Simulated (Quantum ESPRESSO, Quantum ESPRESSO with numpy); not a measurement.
# Band extrema and thermoelectric coefficients of MgO, part 2 of 2

How do electrons and holes move in MgO? Find the band edges, their curvature and the transport coefficients against doping.

Quantum ESPRESSO 7.5; DFT PBEsol, scalar-relativistic, plane waves, GBRV ultrasoft pseudopotentials.

So far. Step 6 (Bands along a path): The path shows a direct gap of 4.65 eV (valence top at Γ, conduction bottom at Γ). Step 7 (Curvature at the band edges): The refined gap is 4.647 eV, within a few meV of the value on the ground-state mesh. The valence top is threefold here, which spin–orbit coupling would split.

**8. Boltzmann transport at constant relaxation time**

Boltzmann transport with one relaxation time: doping only moves the chemical potential, and τ drops out of the Seebeck and Hall coefficients.

This step: DFT PBEsol, scalar-relativistic, plane waves, GBRV ultrasoft pseudopotentials (Quantum ESPRESSO with numpy post-processing).

This step gave:

```yaml
hole_density_of_states_mass_at_300_k: 5.05 m_e, all valleys
electron_density_of_states_mass_at_300_k: 0.35 m_e, all valleys; rough where light
gap_used: 4.647 eV
```

Rigid bands, constant relaxation time; rows that the mesh does not resolve are left out; x, y and z agree. Transport, by row, the first 40 of 46 rows:

```
T (K)  doping (cm^-3, + holes)  mu - E_VBM (eV)  S x (uV/K)  sigma/tau x (1/(Ω m s))  kappa_e/tau x (W/(m K s))  S² sigma/tau x (W/(m K² s))  R_H, B along z (cm³/C)  Lorenz number (1e-8 V²/K²)  conductivity mass (m_e)  minority/majority carriers  mean S with tau ~ 1/DOS (uV/K)
  300                 -1.00e21            5.517       -13.2                  5.62e19                    4.14e14                       9.74e9                -0.00624                        2.45                    0.501                    5.90e-94                              -3
  300                 -3.00e20            5.077       -24.3                  2.02e19                    1.47e14                      1.19e10                 -0.0208                        2.43                    0.418                    5.00e-86                           -15.2
  300                 -1.00e20            4.861         -49                  7.41e18                    5.18e13                      1.78e10                 -0.0625                        2.33                     0.38                    6.10e-82                           -27.2
  300                 -3.00e19             4.74      -100.2                  2.33e18                    1.50e13                      2.34e10                  -0.208                        2.14                    0.362                    2.20e-79                           -72.7
  300                 -3.00e18            4.638      -266.9                  2.39e17                    1.35e12                      1.70e10                   -2.08                        1.88                    0.354                    1.20e-76                          -221.7
  300                 -1.00e18            4.606      -358.6                  7.96e16                    4.43e11                      1.02e10                   -6.24                        1.86                    0.354                    1.20e-75                            -311
  300                 -1.00e17            4.545      -555.6                  7.96e15                    4.41e10                       2.46e9                   -62.4                        1.85                    0.354                    1.30e-73                          -506.8
  300                  1.00e17           0.2056       908.6                  1.24e15                     6.93e9                       1.02e9                    83.8                        1.87                     2.28                    1.30e-73                           859.4
  300                  1.00e18           0.1461       710.3                  1.24e16                    6.93e10                       6.24e9                    8.38                        1.87                     2.28                    1.30e-75                             661
  300                  3.00e18           0.1176       615.6                  3.71e16                    2.08e11                      1.41e10                    2.79                        1.87                     2.28                    1.40e-76                           566.5
  300                  1.00e19           0.0863       512.1                  1.24e17                    6.94e11                      3.24e10                   0.837                        1.87                     2.28                    1.30e-77                           463.1
  300                  3.00e19           0.0573       417.9                  3.71e17                    2.09e12                      6.48e10                   0.278                        1.87                     2.28                    1.40e-78                           369.5
  300                  1.00e20            0.024       315.9                  1.24e18                    7.02e12                      1.24e11                   0.083                        1.89                     2.27                    1.10e-79                           269.2
  300                  3.00e20          -0.0103       225.8                  3.74e18                    2.15e13                      1.90e11                  0.0272                        1.92                     2.26                    1.00e-80                           183.2
  300                  1.00e21          -0.0611         136                  1.25e19                    7.68e13                      2.32e11                 0.00792                        2.04                     2.25                    4.30e-82                           101.6
  600                 -1.00e21            5.514       -24.3                  5.62e19                    8.13e14                      3.32e10                -0.00623                        2.41                    0.501                    4.10e-47                            -9.4
  600                 -3.00e20            5.071       -49.2                  2.01e19                    2.82e14                      4.86e10                 -0.0208                        2.33                     0.42                    7.20e-43                             -27
  600                 -1.00e20            4.851       -93.4                  7.30e18                    9.47e13                      6.37e10                 -0.0626                        2.16                    0.386                    1.50e-40                           -61.5
  600                 -3.00e19            4.717        -169                  2.28e18                    2.70e13                      6.51e10                  -0.208                        1.98                    0.371                    6.70e-39                          -130.2
  600                 -1.00e19            4.638      -253.9                  7.70e17                    8.71e12                      4.97e10                  -0.625                        1.88                    0.366                    9.40e-38                          -210.4
  600                 -3.00e18            4.567        -354                  2.32e17                    2.57e12                      2.91e10                   -2.08                        1.85                    0.364                    1.20e-36                          -308.3
  600                 -1.00e18            4.508      -447.6                  7.75e16                    8.53e11                      1.55e10                   -6.25                        1.84                    0.364                    1.20e-35                          -401.1
  600                 -1.00e17            4.388      -645.6                  7.76e15                    8.52e10                       3.23e9                   -62.5                        1.83                    0.363                    1.20e-33                          -598.7
  600                  1.00e17           0.4675       998.6                  1.24e15                    1.39e10                       1.23e9                    78.2                        1.87                     2.28                    1.20e-33                           949.2
  600                  1.00e18           0.3484       800.2                  1.24e16                    1.39e11                       7.91e9                    7.82                        1.87                     2.28                    1.20e-35                           750.8
  600                  3.00e18           0.2915       705.6                  3.71e16                    4.16e11                      1.85e10                    2.61                        1.87                     2.28                    1.30e-36                           656.2
  600                  1.00e19           0.2291       601.9                  1.24e17                    1.39e12                      4.48e10                   0.782                        1.87                     2.28                    1.20e-37                           552.5
  600                  3.00e19           0.1719       507.4                  3.71e17                    4.16e12                      9.54e10                    0.26                        1.87                     2.28                    1.30e-38                           458.2
  600                  1.00e20           0.1082       404.3                  1.24e18                    1.39e13                      2.02e11                   0.078                        1.88                     2.28                    1.10e-39                           355.4
  600                  3.00e20           0.0473       311.3                  3.71e18                    4.22e13                      3.59e11                  0.0259                         1.9                     2.28                    1.20e-40                           263.5
  600                  1.00e21          -0.0289       213.5                  1.23e19                    1.45e14                      5.62e11                 0.00764                        1.96                     2.29                    8.00e-42                           168.4
  900                 -3.00e20            5.061       -72.6                  1.99e19                    4.00e14                      1.05e11                 -0.0209                        2.24                    0.425                    2.40e-28                           -41.2
  900                 -1.00e20            4.832      -130.4                  7.16e18                    1.32e14                      1.22e11                 -0.0627                        2.05                    0.393                    1.40e-26                           -91.8
  900                 -3.00e19            4.679      -216.4                  2.22e18                    3.82e13                      1.04e11                  -0.209                        1.91                     0.38                    3.40e-25                          -172.4
  900                 -1.00e19            4.576      -305.3                  7.49e17                    1.25e13                      6.98e10                  -0.626                        1.86                    0.376                    3.80e-24                          -258.9
  900                 -3.00e18            4.476        -407                  2.26e17                    3.73e12                      3.74e10                   -2.09                        1.84                    0.375                    4.60e-23                          -359.5
  900                 -1.00e18            4.389      -501.1                  7.53e16                    1.24e12                      1.89e10                   -6.26                        1.83                    0.374                    4.30e-22                          -453.3
  900                 -1.00e17             4.21      -699.2                  7.53e15                    1.24e11                       3.68e9                   -62.6                        1.83                    0.374                    4.30e-20                          -651.3
  900                  1.00e17           0.7512        1054                  1.21e15                    2.07e10                       1.35e9                    74.7                        1.89                     2.32                    4.30e-20                            1000
  900                  1.00e18           0.5726       855.4                  1.21e16                    2.07e11                       8.88e9                    7.47                        1.89                     2.32                    4.30e-22                           801.6
```

Mean of the diagonal. Seebeck coefficient against p-type doping:

```
p-type doping (cm^-3)  300 K (μV/K)  600 K (μV/K)  900 K (μV/K)
               1.0e17           909           999          1054
               1.0e18           710           800           855
               3.0e18           616           706           761
               1.0e19           512           602           657
               3.0e19           418           507           562
               1.0e20           316           404           459
               3.0e20           226           311           365
               1.0e21           136           214           265
```

Density of states against energy, zero at the valence-band maximum; read off at these points:

energy (eV), density of states (states/eV/cell) and a bar:
```
   -1.500       1.61 ################
   -1.250       2.52 ##########################
   -1.000       2.67 ###########################
   -0.750       2.88 #############################
   -0.700       2.93 ##############################
   -0.500       1.62 #################
   -0.250       0.87 #########
    0.000       0.10 #
    0.250       0.00 
    0.500       0.00 
    0.750       0.00 
    1.000       0.00 
    1.250       0.00 
    1.500       0.00 
    1.750       0.00 
    2.000       0.00 
    2.250       0.00 
    2.500       0.00 
    2.750       0.00 
    3.000       0.00 
    3.250       0.00 
    3.500       0.00 
    3.750       0.00 
    4.000       0.00 
    4.250       0.00 
    4.500       0.00 
    4.750       0.01 
    5.000       0.02 
    5.250       0.03 
    5.500       0.03 
    5.750       0.05 #
    6.000       0.06 #
```

Settings: bands on 18×18×18 points, 1247 star functions (5 a point), sums on 108×108×108; no shift of the gap.

The thermal density-of-states mass of electrons, 0.35 mₑ, agrees with 0.34 mₑ from the curvature and the valley count.

**9. Results**

```
gap                                                      : 4.647 eV, direct
valence-band maximum                                     : Γ
conduction-band minimum                                  : Γ
electron masses (mₑ)                                     : 0.342, 0.342, 0.342
hole masses along [100], from the top branch down (mₑ)   : 2.08, 2.08, 0.383
hole masses along [111], from the top branch down (mₑ)   : 3.57, 3.57, 0.331
Seebeck coefficient at 300 K, p-type 1e19 cm⁻³ (x, y, z) : 512, 512, 512 µV/K
```

In words: MgO has a direct gap of 4.65 eV at this level, from Γ to Γ, with conductivity masses of 0.34 mₑ (from the curvature) for electrons and 2.3 mₑ (thermal average) for holes. The conduction valley is nearly isotropic. The valence top is 3-fold degenerate, so holes have several branches whose masses depend on direction. At 1e20 cm⁻³ and 300 K the power factor over τ is larger for holes, by a factor of 7.0; equal relaxation times are assumed, which favours heavy bands. Between 1e17 and 1e18 cm⁻³ the Seebeck coefficient of holes falls by 198 µV/K, the (k/e) ln 10 = 198 µV/K a decade of a non-degenerate gas. Semilocal functionals usually give gaps that are too small, and light masses that are too light along with them. Without spin–orbit coupling the valence top is threefold; the coupling would split off one band and change the heavy-hole masses.

Comparison with the measured values:

| quantity | measured | PBEsol GBRV ultrasoft, Quantum ESPRESSO |
| --- | --- | --- |
| band gap (least gap) (eV) | 7.83 | 4.65 (-3.18 eV) |

Measured values from arxiv:0908.1581 (2009).

Verdict: The band gap is off by -3.18 eV: a clear miss. Local and semilocal functionals usually give gaps below the measured ones. Zero-point and thermal motion shift the measured gap.

Measured cost of this study's runs, whether or not they are used above (Quantum ESPRESSO's pw.x, PBEsol, MgO, 2 atoms, cutoff 45 Ry), all on 4 MPI ranks of Intel Xeon Platinum 8375C at 2.90GHz (Ice Lake), shared host:

| run | k-mesh | dense mesh | runs | wall time |
| --- | --- | --- | --- | --- |
| SCF | 8×8×8 | – | 2 | 2 to 2.2 s each |
| cell relaxation | 8×8×8 | – | 1 | 4.7 s |
| states at fixed density | 18×18×18 | 18×18×18 | 1 | 3.5 s |
| bands at fixed density | – | – | 2 | 1.9 to 2.5 s each |

Each time is that of one step. Some steps read the files of earlier runs, which need not all be listed here.

[Launcher and loader lines and one remark on files are left out of these logs.]

[Logs are printed without paths, hosts, clocks, repeated set-up lines and the standing remarks that a program may print on its own settings, such as how far it seeks lower states.]

[Hosts, paths, dates, database ids (printed as entryN), source tags and the programs' standing remarks are cut or masked in the printed files.]
